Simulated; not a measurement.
# The vacancy V_Al in Al2O3 (R-3c) at charge +1, part 2 of 2

How does the lattice of Al2O3 (R-3c) respond to V_Al at charge +1, and which states lie at the filling edge? The model is a cell of 80 host atoms with 1 Al taken out.

Plane-wave PAW DFT, PBEsol; relaxation and single points of a defect supercell at fixed charge in a uniform background.

So far: The structure; Relaxation, PBEsol.

### Step 3. Single point on the relaxed structure

Level of this step: plane-wave PAW DFT, PBEsol; single point of a charged defect supercell on the structure relaxed with PBEsol.

Defect states can disperse in a cell of this size, so the energy is taken again at a 2×2×2 shifted mesh, on the relaxed structure. This run also reports how far each state near the gap is spread, and the spin density at the nuclei.

The sampling is now a 2×2×2 shifted mesh.

Contents of qp1_M2.point/input.yaml:

```yaml
crystal:
  checkpoint: "../qp1_M2.relax.run"
  host: checkpoint
total_charge: 1
basis:
  ecutwfc: 420
  xc_grid: 2
hamiltonian:
  xc: pbesol
kpoints:
  mp_grid: { grid: [2, 2, 2], shift: [0.5, 0.5, 0.5] }
magnetization:
  spin_polarized: true
  initial_magnetization: 2
  spin_locking: { lock_magnetization: hard }
scf:
  occupations: { method: fermi_dirac, width: 0.01 }
  max_iter: 60
output:
  forces: true
  eigenvalues: true
  charged_corrections:
    epsilon: [3.3, 3.3, 3.26]
    static_epsilon: [9.72, 9.72, 11.81]
    defect_position: [0.426048, 0.426048, 0.426048]
  eigenstates: { localisation: true }
  populations: true
  efg: {}
checkpoint:
  read: "../qp1_M2.relax.run"
  write: "../qp1_M2.point.run"
  compress: false
  write_wavefunctions: false
  write_every: 100000
```

Launch:

```console
$ dft run input.yaml --threads 8 --pin off --max-ram 22609MiB --backend cpu --events-out ev --progress --plain --runs-dir out
```

Numbers of over 12 decimals in the logs are rounded to 6 here.

Output:

```text
[...]
crystal.checkpoint: the structure is that of <dir>, a `relax` run, at its step 10: its result, under pbesol at a charge of 1 e; 79 atoms read, 0 with a starting moment; crystal.structure_sha256 for this input is
[...]
Crystal: 79 atoms, lattice volume = 684.980 Å³
Basis set: ecut = 420 eV, 13367 PW (Γ), exchange–correlation on 144×144×144 points (8 copies of the dense FFT grid, shifted against one another)
Bands: 270, of which v1, the nominal top of the filled ones, is band 190 counted from 1 (189 counted from 0)
Symmetry: 1 space group operations
[...]
k-points: 4 of 8 (time reversal used)
[...]
Stability of the state it starts from, as read at its close in the collinear treatment: not read negative (Ritz values of 1 − χ₀K, real part plus size of imaginary part, from 1.0 to 1.2, by its mixing steps under no symmetry); [...]
Starting moments: Σ|m| = 2 μB on 79 of 79 sites; this step starts from the density that it was given
[...]
iter 1 solved again at ethr=2.00e-5 eV; its pass at ethr=3.10e-3 eV (dr2=7.58e-2 eV) is discarded
[...]
SCF iter  17: F=-43301.187486 eV  HF=-43301.187486 eV  |F-HF|=1.23e-8  |Δ(HF+E_count)|=   1.96e-9  Δρ=1.44e-6 (↑3.72e-7 ↓1.44e-6)  dr2=1.61e-8  dr2_m=4.06e-9  M=2.000 μB ∫|m|=3.702 μB  ethr=7.14e-12  ⟨swp⟩=2.1  Hψ=3714  notcnv=0
SCF 1 converged in 17 iterations: F = -43301.187486 eV  dr2 = 1.61e-8
[...]
SCF converged after 17 iterations
[...]
Magnetization: 2.0000 μB (191.0000 up, 189.0000 down)
Absolute magnetization: 3.7125 μB (∫|ρ↑−ρ↓|, with the PAW one-centre terms)
[...]
Per-site moments (μB) at R_I (Å): [(-0.000292074, 0.779126), (-0.000128725, 0.768057), (0.000123259, 0.765250), [... 76 left out ...]
Free energy (F): -43301.187486 eV
[...]
Internal energy: -43301.182715 eV  (E = F + TS)
E sigma→0 (E₀):  -43301.185101 eV
Entropy (-TS):   -0.004771 eV (-0.060 meV/atom)
Fermi energy:    7.347902 (↑ 7.226868, ↓ 7.407040) eV
[...]
--- Forces (eV/Å), atoms counted from 1 ---
  atom   1  Al     0.00885878    -0.07143003     0.09063304
  atom   2  Al    -0.02092652    -0.00757682    -0.04470312
  [... 14 atoms left out ...]
  atom  17  O      0.01927479    -0.03210880    -0.01858320
  [... 1 atom left out ...]
  atom  19  O     -0.06198064    -0.01192506    -0.04534487
  [... 4 atoms left out ...]
  atom  24  O     -0.12313212    -0.01631538     0.06058803
  atom  25  O     -0.01408418    -0.00206437    -0.06872547
  [... 6 atoms left out ...]
  atom  32  Al     0.03470464    -0.02246064    -0.06006182
  [... 13 atoms left out ...]
  atom  46  O      0.12829038    -0.04239280     0.07471633
  [... 1 atom left out ...]
  atom  48  O      0.02323229     0.02755691    -0.04726115
  [... 3 atoms left out ...]
  atom  52  Al     0.02802840     0.00427956    -0.00175954
  [... 9 atoms left out ...]
  atom  62  Al     0.00132855     0.03956006    -0.04996161
  [... 17 atoms left out ...]
  max |Σ_I F_I| component: 1.68e-5 eV/Å
--- PAW observables at the nuclei: V_zz in 10²¹ V/m², potentials from the cell's mean, atoms counted from 1 ---
  atom   1  Al V_zz =    +0.630187   η = 0.4171   by run symmetry: allowed
            electrostatic potential = -1231.330076 V   contact ρ = 10036.671919 e/Å³   contact ρ_s (e/Å³): all electrons -0.021217, valence -0.021511
  [... 30 lines on atoms farther from the defect left out ...]
  atom  17  O  V_zz =    +9.502640   η = 0.3021   by run symmetry: allowed
[...]
atom  19  O  V_zz =    +8.228670   η = 0.4193   by run symmetry: allowed
[...]
atom  24  O  V_zz =    +2.669246   η = 0.5867   by run symmetry: allowed
[...]
atom  25  O  V_zz =    +9.811412   η = 0.4202   by run symmetry: allowed
[...]
atom  32  Al V_zz =    +0.370412   η = 0.9847   by run symmetry: allowed
[...]
atom  46  O  V_zz =    +4.141133   η = 0.6920   by run symmetry: allowed
[...]
atom  48  O  V_zz =    +7.688115   η = 0.4736   by run symmetry: allowed
[...]
atom  52  Al V_zz =    -0.576036   η = 0.8481   by run symmetry: allowed
[...]
atom  62  Al V_zz =    -0.403374   η = 0.6227   by run symmetry: allowed
[...]
F Makov-Payne    = n/a  (the rows are of the electrons' constant alone; dft place-levels tells what screens the charge)
[...]
--- Band table (eV; the first three rows and the last of 8) ---
[...]
[... further k-points left out ...]
--- Löwdin populations: 79 sites ---
  site symbol       q [e]    m [muB]
     0     Al      1.7260    -0.0019
     1     Al      1.7290    -0.0011
  [... 14 atoms left out ...]
    16      O      6.5538    -0.4943
  [... 1 atom left out ...]
    18      O      6.5983     0.4299
  [... 4 atoms left out ...]
    23      O      6.6497     0.2677
    24      O      6.5747     0.4972
  [... 6 atoms left out ...]
    31     Al      1.7173    -0.0123
  [... 13 atoms left out ...]
    45      O      6.6413     0.3408
  [... 1 atom left out ...]
    47      O      6.6016     0.4216
  [... 3 atoms left out ...]
    51     Al      1.7184     0.0013
  [... 9 atoms left out ...]
    61     Al      1.7146    -0.0157
  [... 17 atoms left out ...]
  spilling = 0.007906 (of n_electrons = 380.000000)
```

It took 2 min on 8 threads of Arm Neoverse V2, shared host; peak memory 6.4 GiB; 14 min of CPU time.

Under PBEsol at a 2×2×2 shifted mesh the largest force component on this structure is 0.15 eV/Å, so it isn't at rest in these settings.

From eigenstates.tsv, first k-point; energies on the run's zero. The participation number counts the atoms that a state is spread over, of 79; bands count from 0.

| spin | band | energy (eV) | occupation | participation | largest share on | share |
| --- | --- | --- | --- | --- | --- | --- |
| down | 183 | 6.984 | 1.00 | 36.9 | O34 | 0.05 |
| down | 184 | 6.995 | 1.00 | 40.0 | O45 | 0.05 |
| down | 185 | 7.058 | 1.00 | 42.7 | O25 | 0.05 |
| down | 186 | 7.091 | 1.00 | 36.1 | O19 | 0.06 |
| down | 187 | 7.130 | 1.00 | 34.3 | O48 | 0.09 |
| down | 188 | 7.386 | 0.89 | 9.6 | O46 | 0.21 |
| down | 189 | 7.457 | 0.01 | 7.2 | O46 | 0.27 |
| down | 190 | 7.673 | 0.00 | 7.3 | O25 | 0.23 |
| down | 191 | 7.695 | 0.00 | 8.9 | O48 | 0.20 |
| down | 192 | 13.701 | 0.00 | 77.9 | O36 | 0.02 |
| down | 193 | 15.165 | 0.00 | 77.5 | O14 | 0.02 |
| up | 185 | 6.945 | 1.00 | 33.8 | O35 | 0.07 |
| up | 186 | 6.955 | 1.00 | 39.8 | O69 | 0.05 |
| up | 187 | 6.983 | 1.00 | 35.1 | O46 | 0.07 |
| up | 188 | 7.015 | 1.00 | 30.8 | O24 | 0.11 |
| up | 189 | 7.120 | 1.00 | 43.5 | O48 | 0.05 |
| up | 190 | 7.148 | 1.00 | 45.2 | O47 | 0.04 |
| up | 191 | 7.334 | 0.00 | 4.4 | O17 | 0.44 |
| up | 192 | 13.681 | 0.00 | 78.0 | O67 | 0.02 |
| up | 193 | 15.147 | 0.00 | 77.6 | O47 | 0.02 |
| up | 194 | 16.169 | 0.00 | 65.7 | Al71 | 0.02 |
| up | 195 | 16.376 | 0.00 | 60.5 | O15 | 0.03 |

Valence electrons by atom (Löwdin), nearest atoms first, with the excess over far atoms of the same element, which can also hold differences between inequivalent host sites (the log counts sites from 0):

| atom | distance from the centre (Å) | electrons | excess |
| --- | --- | --- | --- |
| O19 | 2.01 | 6.598 | -0.163 |
| O48 | 2.01 | 6.602 | -0.160 |
| O25 | 2.03 | 6.575 | -0.187 |
| O24 | 2.10 | 6.650 | -0.112 |
| O46 | 2.14 | 6.641 | -0.120 |
| O17 | 2.17 | 6.554 | -0.208 |
| Al1 | 2.60 | 1.726 | -0.001 |
| Al32 | 2.72 | 1.717 | -0.009 |

The largest moments in the atoms' spheres: O25 0.40, O17 -0.40, O19 0.34, O48 0.34, O46 0.27, O24 0.21 μB.

Contact couplings A = (2/3) μ0 ge μB gN μN ρs / (2S h), for each element's most abundant magnetic isotope:

| atom | isotope | distance from the centre (Å) | contact spin density (e/Å³) | A (MHz) |
| --- | --- | --- | --- | --- |
| Al62 | 27Al | 2.73 | -0.133 | -11.5 |
| O25 | 17O | 2.03 | 0.249 | -11.2 |
| O19 | 17O | 2.01 | 0.239 | -10.8 |
| Al32 | 27Al | 2.72 | -0.114 | -9.9 |
| O48 | 17O | 2.01 | 0.219 | -9.8 |
| O17 | 17O | 2.17 | -0.211 | 9.5 |
| Al13 | 27Al | 3.57 | 0.106 | 9.1 |
| Al63 | 27Al | 3.53 | -0.0967 | -8.4 |
| Al20 | 27Al | 3.25 | -0.0862 | -7.4 |
| Al53 | 27Al | 3.52 | -0.0859 | -7.4 |

From the caveats of place-levels on the PBEsol run of this state at a 2×2×2 shifted mesh, each cut to its opening words:

- charge +1 (2 μB): it parts from the run at its places by a charge that spreads by about 2.4 Å along one vector (1.4 Å or more is wide), by its potential at epsilon [3.3, 3.3, [...]
- charge +1 (2 μB): a band-filling correction moves a carrier to the host's band edge, which changes its energy by -0.034 eV
- charge +1 (2 μB): its displacements don't fall off away from the defect: farther atoms stand 0.016 Å off the host's places
- charge +1 (2 μB): its moments are held at its close (magnetization.spin_locking), by a field of 0.050 eV a Bohr magneton, and its energy and levels are of the state that this [...]

### Step 4. Results

| Property | Result |
| --- | --- |
| charge | +1 |
| total moment | 2.00 μB, locked in the input |
| energy gained in the first finished relaxation of this state as set up | 2.71 eV, from the randomly displaced start |
| largest displacement from the ideal sites | 0.20 Å |
| atoms nearest to the centre | O 2.01, O 2.01, O 2.03, O 2.10, O 2.14, O 2.17 Å |
| states at the filling edge | filled in part |
| largest moment in an atom's sphere | 0.40 μB on O25; 1 other comes within a tenth of that |

At charge +1 the cell relaxes by 2.71 eV from its start (a figure that depends in part on that start) in its first finished relaxation; after the last one (PBEsol) atoms stand up to 0.20 Å from the ideal sites. place-levels (PBEsol) holds charge +1 at 2 μB (lowest) and 0 μB (0.33 eV over the lowest), and puts (+1/0) at 0.00 eV (with band filling) above the valence top, with a gap of 6.03 eV. The energy fell by 2.708 eV from the randomly displaced start; against the sites as typed, O17 ends farthest off, by 0.20 Å, once the mean shift is taken out. Against a neutral run at the same places, place-levels reads the difference in charge as wide (2.37 Å where it is widest against the cell, wide from 1.36 Å); the carrier so read can be that of either run. Under PBEsol at a 2×2×2 shifted mesh, some levels at the filling edge are filled in part, under a smearing of 0.01 eV. Under PBEsol at a 2×2×2 shifted mesh, the place-levels run that reads this state adds a band-filling term of -0.03 eV, which it does where it finds carriers beyond a band edge of the host. Limits: PBEsol makes the gap too small and tends to spread out bound carriers; force components of up to 0.15 eV/Å remain in a run at the final settings.

[Logs are printed without paths, hosts, clocks, repeated set-up lines and the standing remarks that a program may print on its own settings, such as how far it seeks lower states.]

[Hosts, paths, dates, database ids (printed as entryN), source tags and the programs' standing remarks are cut or masked in the printed files.]

[A defect's name tells the site on which it was built; relaxed atoms can leave that site.]

[For some hosts the program warned that the k-mesh of the response run may be too coarse for force constants and the static dielectric constant; such warnings are not shown here.]
